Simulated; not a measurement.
# The substitutional impurity La_In in In2O3 (R-3c) at charge −1

Wanted: the geometry of La_In at charge −1 in In2O3 (R-3c), and the states that it brings. We take a cell of 80 host atoms with 1 In taken out and 1 La put in.

Method: plane-wave PAW DFT, r2SCAN; relaxation and single points of a defect supercell at fixed charge in a uniform background.

## (1) The starting structure

The cell holds 80 atoms: 31 In, 1 La and 48 O. Cell: a = 11.607 Å, b = 11.607 Å, c = 11.607 Å, α = 56.7°, β = 56.7°, γ = 56.7°. It derives from In2O3 (space group R-3c). Nearest the centre at fractional (0.429, 0.429, 0.429): La2 at 0.00 Å, O50 at 2.13 Å, O28 at 2.13 Å, O19 at 2.13 Å, O27 at 2.26 Å, O16 at 2.26 Å, O45 at 2.26 Å, In1 at 3.12 Å. The cell carries charge −1.

Known beforehand: the electronic dielectric constant, (5.22, 5.22, 4.98), and the static one, (12.14, 12.14, 15.15), computed on the host (DFPT, PBEsol, on the r2SCAN cell), and a cell off the functional's own equilibrium shifts the ionic part.

The cell's shortest repeat is 11.0 Å.

Spin is on, and the cell's moment is fixed at 1 μB.

## (2) Relaxing the atoms, r2SCAN

Each atom starts 0.05 Å or so off its site in a random direction: a symmetric start keeps its symmetry, and would miss off-centre moves and Jahn–Teller distortions. Forces are taken at one point at (¼, ¼, ¼). The cell holds 1 electron more than the neutral one, with a uniform background that keeps it neutral on the whole. The electron count is odd, so at least one spin is unpaired; this run locks the moment at 1 μB.

File qm1_M1.relax/input.yaml:

```yaml
crystal:
  lattice:
    - [5.50869548, 3.18044685, 9.70899349]
    - [-5.50869548, 3.18044685, 9.70899349]
    - [0.0, -6.36089361, 9.70899352]
  atoms:
    - { symbol: In, position: [0.32146711, 0.32146711, 0.32146711] }
    - { symbol: La, position: [0.42853289, 0.42853289, 0.42853289] }
    - { symbol: In, position: [0.17853289, 0.17853289, 0.17853289] }
    - { symbol: In, position: [0.07146711, 0.07146711, 0.07146711] }
    - { symbol: O, position: [0.02329444, 0.375, 0.22670556] }
    - { symbol: O, position: [0.375, 0.22670556, 0.02329444] }
    - { symbol: O, position: [0.22670556, 0.02329444, 0.375] }
    - { symbol: O, position: [0.47670556, 0.125, 0.27329444] }
    - { symbol: O, position: [0.27329444, 0.47670556, 0.125] }
    - { symbol: O, position: [0.125, 0.27329444, 0.47670556] }
    - { symbol: In, position: [0.32146711, 0.32146711, 0.82146711] }
    - { symbol: In, position: [0.42853289, 0.42853289, 0.92853289] }
    - { symbol: In, position: [0.17853289, 0.17853289, 0.67853289] }
    - { symbol: In, position: [0.07146711, 0.07146711, 0.57146711] }
    - { symbol: O, position: [0.02329444, 0.375, 0.72670556] }
    - { symbol: O, position: [0.375, 0.22670556, 0.52329444] }
    - { symbol: O, position: [0.22670556, 0.02329444, 0.875] }
    - { symbol: O, position: [0.47670556, 0.125, 0.77329444] }
    - { symbol: O, position: [0.27329444, 0.47670556, 0.625] }
    - { symbol: O, position: [0.125, 0.27329444, 0.97670556] }
    - { symbol: In, position: [0.32146711, 0.82146711, 0.32146711] }
    - { symbol: In, position: [0.42853289, 0.92853289, 0.42853289] }
    - { symbol: In, position: [0.17853289, 0.67853289, 0.17853289] }
    - { symbol: In, position: [0.07146711, 0.57146711, 0.07146711] }
    - { symbol: O, position: [0.02329444, 0.875, 0.22670556] }
    - { symbol: O, position: [0.375, 0.72670556, 0.02329444] }
    - { symbol: O, position: [0.22670556, 0.52329444, 0.375] }
    - { symbol: O, position: [0.47670556, 0.625, 0.27329444] }
    - { symbol: O, position: [0.27329444, 0.97670556, 0.125] }
    - { symbol: O, position: [0.125, 0.77329444, 0.47670556] }
    - { symbol: In, position: [0.32146711, 0.82146711, 0.82146711] }
    - { symbol: In, position: [0.42853289, 0.92853289, 0.92853289] }
    - { symbol: In, position: [0.17853289, 0.67853289, 0.67853289] }
    - { symbol: In, position: [0.07146711, 0.57146711, 0.57146711] }
    - { symbol: O, position: [0.02329444, 0.875, 0.72670556] }
    - { symbol: O, position: [0.375, 0.72670556, 0.52329444] }
    - { symbol: O, position: [0.22670556, 0.52329444, 0.875] }
    - { symbol: O, position: [0.47670556, 0.625, 0.77329444] }
    - { symbol: O, position: [0.27329444, 0.97670556, 0.625] }
    - { symbol: O, position: [0.125, 0.77329444, 0.97670556] }
    - { symbol: In, position: [0.82146711, 0.32146711, 0.32146711] }
    - { symbol: In, position: [0.92853289, 0.42853289, 0.42853289] }
    - { symbol: In, position: [0.67853289, 0.17853289, 0.17853289] }
    - { symbol: In, position: [0.57146711, 0.07146711, 0.07146711] }
    - { symbol: O, position: [0.52329444, 0.375, 0.22670556] }
    - { symbol: O, position: [0.875, 0.22670556, 0.02329444] }
    - { symbol: O, position: [0.72670556, 0.02329444, 0.375] }
    - { symbol: O, position: [0.97670556, 0.125, 0.27329444] }
    - { symbol: O, position: [0.77329444, 0.47670556, 0.125] }
    - { symbol: O, position: [0.625, 0.27329444, 0.47670556] }
    - { symbol: In, position: [0.82146711, 0.32146711, 0.82146711] }
    - { symbol: In, position: [0.92853289, 0.42853289, 0.92853289] }
    - { symbol: In, position: [0.67853289, 0.17853289, 0.67853289] }
    - { symbol: In, position: [0.57146711, 0.07146711, 0.57146711] }
    - { symbol: O, position: [0.52329444, 0.375, 0.72670556] }
    - { symbol: O, position: [0.875, 0.22670556, 0.52329444] }
    - { symbol: O, position: [0.72670556, 0.02329444, 0.875] }
    - { symbol: O, position: [0.97670556, 0.125, 0.77329444] }
    - { symbol: O, position: [0.77329444, 0.47670556, 0.625] }
    - { symbol: O, position: [0.625, 0.27329444, 0.97670556] }
    - { symbol: In, position: [0.82146711, 0.82146711, 0.32146711] }
    - { symbol: In, position: [0.92853289, 0.92853289, 0.42853289] }
    - { symbol: In, position: [0.67853289, 0.67853289, 0.17853289] }
    - { symbol: In, position: [0.57146711, 0.57146711, 0.07146711] }
    - { symbol: O, position: [0.52329444, 0.875, 0.22670556] }
    - { symbol: O, position: [0.875, 0.72670556, 0.02329444] }
    - { symbol: O, position: [0.72670556, 0.52329444, 0.375] }
    - { symbol: O, position: [0.97670556, 0.625, 0.27329444] }
    - { symbol: O, position: [0.77329444, 0.97670556, 0.125] }
    - { symbol: O, position: [0.625, 0.77329444, 0.47670556] }
    - { symbol: In, position: [0.82146711, 0.82146711, 0.82146711] }
    - { symbol: In, position: [0.92853289, 0.92853289, 0.92853289] }
    - { symbol: In, position: [0.67853289, 0.67853289, 0.67853289] }
    - { symbol: In, position: [0.57146711, 0.57146711, 0.57146711] }
    - { symbol: O, position: [0.52329444, 0.875, 0.72670556] }
    - { symbol: O, position: [0.875, 0.72670556, 0.52329444] }
    - { symbol: O, position: [0.72670556, 0.52329444, 0.875] }
    - { symbol: O, position: [0.97670556, 0.625, 0.77329444] }
    - { symbol: O, position: [0.77329444, 0.97670556, 0.625] }
    - { symbol: O, position: [0.625, 0.77329444, 0.97670556] }
  host:
    repeats: [2, 2, 2]
    atoms:
      - { symbol: In, position: [0.64293421, 0.64293421, 0.64293421] }
      - { symbol: In, position: [0.85706579, 0.85706579, 0.85706579] }
      # ... 8 more atoms of the perfect host
total_charge: -1
basis:
  ecutwfc: 500
  xc_grid: 2
hamiltonian:
  xc: r2scan
  pseudopotentials: { kind: paw, paw: { folder: soft_1 } }
kpoints:
  mp_grid: { grid: [1, 1, 1], shift: [0.25, 0.25, 0.25] }
magnetization:
  spin_polarized: true
  initial_magnetization: 1
  spin_locking: { lock_magnetization: hard }
scf:
  occupations: { method: fixed }
  max_iter: 80
output:
  forces: true
  charged_corrections:
    epsilon: [5.22, 5.22, 4.98]
    static_epsilon: [12.14, 12.14, 15.15]
    defect_position: [0.428533, 0.428533, 0.428533]
relax:
  f_tol: 0.02
  max_steps: 80
  random_displacement: { amplitude: 0.05, seed: 3750 }
checkpoint:
  write: "../qm1_M1.relax.run"
  compress: false
  write_wavefunctions: true
  write_every: 100000
```

Launch:

```
$ dft run input.yaml --threads 8 --pin off --max-ram 15073MiB --backend cpu --events-out ev --progress --plain --runs-dir out
```

Numbers of over 12 decimals in the logs are rounded to 6 here.

The log of the run:

```text
[... repeated set-up lines and file paths are left out, and long positions are rounded to six places ...]
Warning: This run holds its total moment fixed (magnetization.spin_locking.lock_magnetization: hard) and mixes its density by anderson or broyden (scf.mixing.algorithm, typed or taken by auto). [...]
Engine: dft, aarch64-unknown-linux-gnu
Pseudopotentials: kind: paw
Pseudopotential: In, paw, valence charge 13, recommended cutoff 500 eV (meta_gga), soft_1/In.paw
Pseudopotential: La, paw, valence charge 11, recommended cutoff 500 eV (meta_gga), soft_1/La.paw
Pseudopotential: O, paw, valence charge 6, recommended cutoff 500 eV (meta_gga), soft_1/O.paw
Functional definition: r2SCAN
  parameter k0 = 0.174
  parameter k1 = 0.065
  parameter a1 = 4.9479
  exchange = r2scan_x(k0 = k0, k1 = k1, a1 = a1)
  correlation = r2scan_c
Crystal: 80 atoms, lattice volume = 1020.616 Å³
Basis set: ecut = 500 eV, 25859 PW (Γ), exchange–correlation on 180×180×180 points (8 copies of the dense FFT grid, shifted against one another)
Bands: 432, of which v1, the nominal top of the filled ones, is band 352 counted from 1 (351 counted from 0)
Symmetry: 1 space group operations
k-points: 1
Non-local potential: In, projectors of the file, l = 0: 2, l = 1: 2, l = 2: 2, l = 3: 1
Non-local potential: La, projectors of the file, l = 0: 3, l = 1: 2, l = 2: 2, l = 3: 3
Non-local potential: O, projectors of the file, l = 0: 2, l = 1: 2, l = 2: 1
PAW form: soft (Blöchl's): semilocal exchange-correlation on the pseudo side does not see the compensation charge
PAW frozen core: In, regenerated for the run's functional (the file was generated under x = pbe(κ = 0.804, μ = 0.219515), c = pbe(β = 0.066725))
PAW frozen core: La, regenerated for the run's functional (the file was generated under x = pbe(κ = 0.804, μ = 0.219515), c = pbe(β = 0.066725))
PAW frozen core: O, regenerated for the run's functional (the file was generated under x = pbe(κ = 0.804, μ = 0.219515), c = pbe(β = 0.066725))
PAW one-centre angular grid: In, 590 points (default); XC on 160 Gauss nodes
PAW one-centre angular grid: La, 974 points (default); XC on 160 Gauss nodes
PAW one-centre angular grid: O, 302 points (default); XC on 160 Gauss nodes
Initial density: superposition of atomic densities (chi_scale 0.1, normalization cell, long waves kept (reshape's long-wave potential 0.12 eV rms))
Starting moments: Σ|m| = 1 μB on 80 of 80 sites
Initial wavefunctions: pseudopotential atomic-orbital guess
Functional: x = r2scan, c = r2scan; τ floored in thin density (d = 2e-4 eV/Å³)
SCF iter   1: F=—  HF=-207542.903462 eV  |F-HF|=—  |Δ(HF+E_count)|=         —  Δρ=3.65e-2 (↑3.53e-2 ↓3.65e-2)  dr2=5.03e1  dr2_τ=9.92e-1  dr2_m=4.22e-3  M=1.000 μB ∫|m|=1.017 μB  β_m=1.20  ethr=3.10e-3  ⟨swp⟩=4.0  Hψ=2486  notcnv=0  defer=144
preconditioner: auto → Resta (q_TF=auto, 2.564 Å⁻¹)  ε∞=4.3  [insulator: Δε(μ)=0.615 eV  Ē_g=16.987 eV  n_scr=294 (ndim 8)  ℏωp=30.8 eV  f_vac=0.000  ε∞_Penn≈4.3]
spin=Collinear: Resta preconditioning applied to the charge; magnetization (m = ρ↑ − ρ↓) channel mixes plain (no charge-response kernel on spin).
SCF iter   2: F=—  HF=-207538.714523 eV  |F-HF|=—  |Δ(HF+E_count)|=    4.19e0  Δρ=2.54e-2 (↑2.54e-2 ↓2.54e-2)  dr2=2.34e1  dr2_τ=1.12e-1  dr2_m=1.04e-4  M=1.000 μB ∫|m|=1.065 μB  β_m=1.20  ethr=3.10e-3  ⟨swp⟩=2.5  Hψ=958  notcnv=0  defer=157  κ⁻¹=1.0e0(r=1)
SCF iter   3: F=—  HF=-207535.913211 eV  |F-HF|=—  |Δ(HF+E_count)|=    2.80e0  Δρ=9.50e-3 (↑9.39e-3 ↓9.50e-3)  dr2=2.50e0  dr2_τ=3.83e-2  dr2_m=2.70e-4  M=1.000 μB ∫|m|=1.092 μB  β_m=1.20  ethr=3.10e-3  ⟨swp⟩=3.0  Hψ=2387  notcnv=0  defer=155  κ⁻¹=7.0e-2(r=2)
SCF iter   4: F=—  HF=-207535.683718 eV  |F-HF|=—  |Δ(HF+E_count)|=   2.29e-1  Δρ=4.91e-3 (↑4.91e-3 ↓4.89e-3)  dr2=5.44e-1  dr2_τ=1.14e-2  dr2_m=3.69e-5  M=1.000 μB ∫|m|=1.091 μB  β_m=1.20  ethr=3.55e-4  ⟨swp⟩=3.5  Hψ=1422  notcnv=0  defer=157  κ⁻¹=9.7e-3(r=3)
SCF iter   5: F=—  HF=-207535.755181 eV  |F-HF|=—  |Δ(HF+E_count)|=   7.15e-2  Δρ=1.55e-3 (↑1.55e-3 ↓1.52e-3)  dr2=8.89e-2  dr2_τ=9.04e-4  dr2_m=5.28e-5  M=1.000 μB ∫|m|=1.087 μB  β_m=1.20  ethr=7.73e-5  ⟨swp⟩=2.0  Hψ=1646  notcnv=0  defer=157  κ⁻¹=8.0e-4(r=4)
SCF iter   6: F=—  HF=-207535.772719 eV  |F-HF|=—  |Δ(HF+E_count)|=   1.75e-2  Δρ=9.35e-4 (↑8.85e-4 ↓9.35e-4)  dr2=2.66e-2  dr2_τ=3.73e-4  dr2_m=3.26e-5  M=1.000 μB ∫|m|=1.090 μB  β_m=1.20  ethr=1.26e-5  ⟨swp⟩=2.0  Hψ=1417  notcnv=0  defer=157  κ⁻¹=5.5e-4(r=5)
SCF iter   7: F=—  HF=-207535.781558 eV  |F-HF|=—  |Δ(HF+E_count)|=   8.84e-3  Δρ=4.12e-4 (↑4.12e-4 ↓3.99e-4)  dr2=4.49e-3  dr2_τ=7.44e-5  dr2_m=9.33e-6  M=1.000 μB ∫|m|=1.089 μB  β_m=1.20  ethr=3.78e-6  ⟨swp⟩=2.0  Hψ=1419  notcnv=0  defer=157  κ⁻¹=5.1e-5(r=6)
SCF iter   8: F=—  HF=-207535.782737 eV  |F-HF|=—  |Δ(HF+E_count)|=   1.18e-3  Δρ=1.66e-4 (↑1.59e-4 ↓1.66e-4)  dr2=9.46e-4  dr2_τ=9.23e-6  dr2_m=1.20e-5  M=1.000 μB ∫|m|=1.089 μB  β_m=1.20  ethr=6.38e-7  ⟨swp⟩=2.0  Hψ=1418  notcnv=0  defer=157  κ⁻¹=2.1e-5(r=7)
SCF iter   9: F=—  HF=-207535.782913 eV  |F-HF|=—  |Δ(HF+E_count)|=   1.75e-4  Δρ=6.91e-5 (↑6.89e-5 ↓6.91e-5)  dr2=1.73e-4  dr2_τ=2.14e-6  dr2_m=1.91e-8  M=1.000 μB ∫|m|=1.088 μB  β_m=1.20  ethr=1.34e-7  ⟨swp⟩=2.0  Hψ=1415  notcnv=0  defer=157  κ⁻¹=2.3e-6(r=8)
[...]
relax step   5: F+E_penalty+E_count = -207538.89373606 eV  Δ(F+E_penalty+E_count) = -3.523e-3 eV  max|allowed force component| = 4.119e-3 eV/Å  Δτ_max = 0.0065 Å  (7 SCF iters, dr2 threshold 6.45e-7 eV, accepted)
[...]
relax step   6: F+E_penalty+E_count = -207538.89373615 eV  Δ(F+E_penalty+E_count) = -9.360e-8 eV  max|allowed force component| = 4.068e-3 eV/Å  Δτ_max = 0.0000 Å  (3 SCF iters, accepted)
NSCF: frozen V_eff on 1 k-points
the band table was solved once a step of the walk had ended and its energy, with any forces and stress, was formed, with the checks that follow a solve (3339 applications of the Hamiltonian). They found nothing against the state; [...]
iter 1 solved again at ethr=3.42e-12 eV; its pass at ethr=3.10e-3 eV (dr2=2.41e-8 eV) is discarded
SCF iter   1: F=—  HF=-207538.893736 eV  |F-HF|=—  |Δ(HF+E_count)|=         —  Δρ=8.31e-7 (↑7.17e-7 ↓8.31e-7)  dr2=2.39e-8  dr2_τ=2.81e-10  dr2_m=5.21e-10  M=1.000 μB ∫|m|=1.085 μB  β_m=1.20  ethr=3.42e-12  ⟨swp⟩=3.0  Hψ=3126  notcnv=0
SCF iter   2: F=-207538.893736 eV  HF=-207538.893736 eV  |F-HF|=1.16e-9  |Δ(HF+E_count)|=   2.47e-9  Δρ=5.46e-7 (↑5.46e-7 ↓5.21e-7)  dr2=1.31e-8  dr2_τ=6.87e-11  dr2_m=2.69e-11  M=1.000 μB ∫|m|=1.085 μB  ethr=3.40e-12  ⟨swp⟩=2.0  Hψ=1575  notcnv=0
SCF 7 converged in 2 iterations: F = -207538.893736 eV  dr2 = 1.31e-8
NSCF: frozen V_eff on 1 k-points
the band table was solved once a step of the walk had ended and its energy, with any forces and stress, was formed, with the checks that follow a solve (2386 applications of the Hamiltonian). They found nothing against the state; [...]
SCF converged after 2 iterations
Stability not checked: this state was not tested for a lower state beside it, because the mixer in use, unlike msr1, does not test its closes by its own steps (another_mixer; see scf.mixing.algorithm and scf.lower_state_search)
Magnetization: 1.0000 μB (352.0000 up, 351.0000 down)
Absolute magnetization: 1.0555 μB (∫|ρ↑−ρ↓|, with the PAW one-centre terms)
Spin contamination: 0.0001 ħ² per cell (⟨S²⟩ above its minimum at these occupations)
Per-site moments (μB) at R_I (Å): [(0.0043672, 0.881062), (0.00122013, 0.940429), (0.00450847, 0.876657), [... 77 left out ...]
Free energy (F): -207538.893736 eV
Harris-Foulkes:  -207538.893736 eV  (|F-HF|=1.16e-9)
Internal energy: -207538.893736 eV  (E = F + TS)
E sigma→0 (E₀):  -207538.893736 eV
Fermi energy:    10.969644 (↑ 10.969644, ↓ 8.758640) eV
--- Per-component energies (eV) ---
  E_band       = -126.272384
  E_kinetic    = 15209.697361
  E_local      = -44589.107986  (includes V_loc(G=0)·N_el)
  E_nonlocal   = 12820.567248
  E_hartree    = 17610.633589
  E_xc         = -7590.052843
  E_vxc        = -7944.032674  (∫ρ·V_xc dr)
  E_paw        = -144814.450179  (= ΣΔE_a)
  E_vpaw       = -11354.112217  (= ΣTr[D̂ρ^β])
  E_aug_tail   = 0.009561  (compensation charges beyond the density's cutoff)
  E_vtau       = 509.438687  (kinetic-family band-sum trace: ∫τ·v_τ [+ j·A + Jᵃ·Aᵃ] dr)
  E_ewald      = -56214.657572
  E_core_change = 28.467086  (= ΣΔE_core)
  E_smearing   = -0.000000  (= −TS)
  E_closure    = -0.000000  (closes the sum)
  E_deformation_potential = -17.951978  (in the stress; not in F)
  Σ components = -207538.893736   (vs F -207538.893736, Δ=0.00e0)
--- Forces (eV/Å), atoms counted from 1 ---
  atom   1  In     0.00029893    -0.00106566     0.00057133
  atom   2  La    -0.00009973    -0.00072324    -0.00292862
  [... 13 atoms left out ...]
  atom  16  O     -0.00024293    -0.00116474    -0.00064017
  [... 2 atoms left out ...]
  atom  19  O     -0.00082646    -0.00179835    -0.00129928
  [... 7 atoms left out ...]
  atom  27  O     -0.00146409     0.00104939     0.00022564
  atom  28  O     -0.00191508     0.00179316    -0.00101346
  [... 5 atoms left out ...]
  atom  34  In    -0.00014958    -0.00083415     0.00021849
  [... 10 atoms left out ...]
  atom  45  O      0.00100243     0.00113381    -0.00065311
  [... 4 atoms left out ...]
  atom  50  O      0.00122930     0.00094381    -0.00113762
  [... 13 atoms left out ...]
  atom  64  In    -0.00145129     0.00020618    -0.00026465
  [... 16 atoms left out ...]
  max |Σ_I F_I| component: 3.17e-4 eV/Å
--- Charged-cell corrections in eV (Makov–Payne, q = -1.000 e, ε = [12.140, 12.140, 15.150]) ---
  F (periodic)     = -207538.893736  (uncorrected; the corrections below are reported, never added to it)
  E_corr1          = +0.158000  (monopole, q²α_M/2ε̄L, of the cell on which ε is isotropic)
  F Makov-Payne    = -207538.735737  (F + E_corr1; no measured alignment; for a localised charge, not one spread in a band: unchecked)
  no potential alignment in this run, which stands beside a crystal: run the host's input off dft write-host-input, and read the two finished runs by dft place-levels (neither reads a slab, a wire or a sheet, whose cell leaves a vacuum)
--- Band table (eV) ---
  k-point 0 ↑: bands = ["-21.4063", "-9.8307", "-9.6442", "-9.6436", [... 424 left out ...] "19.4644", "19.4897", "19.4935", "19.5554"]
  k-point 0 ↓: bands = ["-21.4045", "-9.8155", "-9.6307", "-9.6301", [... 424 left out ...] "19.4960", "19.5215", "19.5261", "19.5890"]
--- Relaxed structure (6 steps of the walk, 6 accepted, 0 SCFs on fresh bases) ---
  F+E_penalty+E_count = -207538.89373615 eV   max|allowed force component| = 4.068e-3 eV/Å
  atoms:
    - { symbol: In, position: [0.322004, 0.322984, 0.322605] }
    - { symbol: La, position: [0.437160, 0.438125, 0.437782] }
    [... 13 atoms left out ...]
    - { symbol: O, position: [0.377456, 0.219384, 0.523938] }
    [... 2 atoms left out ...]
    - { symbol: O, position: [0.250560, 0.475348, 0.649284] }
    [... 7 atoms left out ...]
    - { symbol: O, position: [0.218402, 0.524291, 0.378068] }
    - { symbol: O, position: [0.474382, 0.649624, 0.251202] }
    [... 5 atoms left out ...]
    - { symbol: In, position: [0.064235, 0.572073, 0.574859] }
    [... 10 atoms left out ...]
    - { symbol: O, position: [0.523324, 0.378421, 0.219032] }
    [... 4 atoms left out ...]
    - { symbol: O, position: [0.648671, 0.251546, 0.474989] }
    [... 13 atoms left out ...]
    - { symbol: In, position: [0.571093, 0.575217, 0.064865] }
    [... 16 atoms left out ...]
```

Elapsed: 5.7 min, on 8 threads of Arm Neoverse V1, shared host; peak memory 6.8 GiB.

Relaxation path:

```csv
step,energy less that of the first step (eV),largest force component (eV/Å)
1,0.0000,3.5321
2,-2.6801,0.5349
3,-3.1028,0.0939
4,-3.1072,0.1016
5,-3.1108,0.0041
6,-3.1108,0.0041
```

The atoms that moved most (Å, from the sites as typed, ahead of the random displacement, the mean shift of all atoms taken out):

```csv
atom,dx,dy,dz,length
La2,0.000,0.000,0.267,0.267
O50,0.256,0.018,0.002,0.256
O19,-0.112,-0.230,0.002,0.256
O28,-0.143,0.212,0.002,0.256
O55,-0.013,0.035,-0.075,0.084
O36,0.037,-0.007,-0.075,0.083
O67,-0.024,-0.028,-0.074,0.083
In41,0.062,0.046,0.025,0.081
```

The largest force component ends at 0.0041 eV/Å, within the tolerance of 0.02 eV/Å. The energy fell by 3.11 eV, counted from the randomly displaced start.

Neighbours of La2 at the end:

```csv
atom,distance (Å)
O28,2.280
O50,2.280
O19,2.280
O16,2.512
O45,2.512
O27,2.512
In1,3.354
In54,3.382
In64,3.382
In34,3.382
```

(Part 1 of 2 ends here.)

[Logs are printed without paths, hosts, clocks, repeated set-up lines and the standing remarks that a program may print on its own settings, such as how far it seeks lower states.]

[Hosts, paths, dates, database ids (printed as entryN), source tags and the programs' standing remarks are cut or masked in the printed files.]

[A defect's name tells the site on which it was built; relaxed atoms can leave that site.]

[For some hosts the program warned that the k-mesh of the response run may be too coarse for force constants and the static dielectric constant; such warnings are not shown here.]
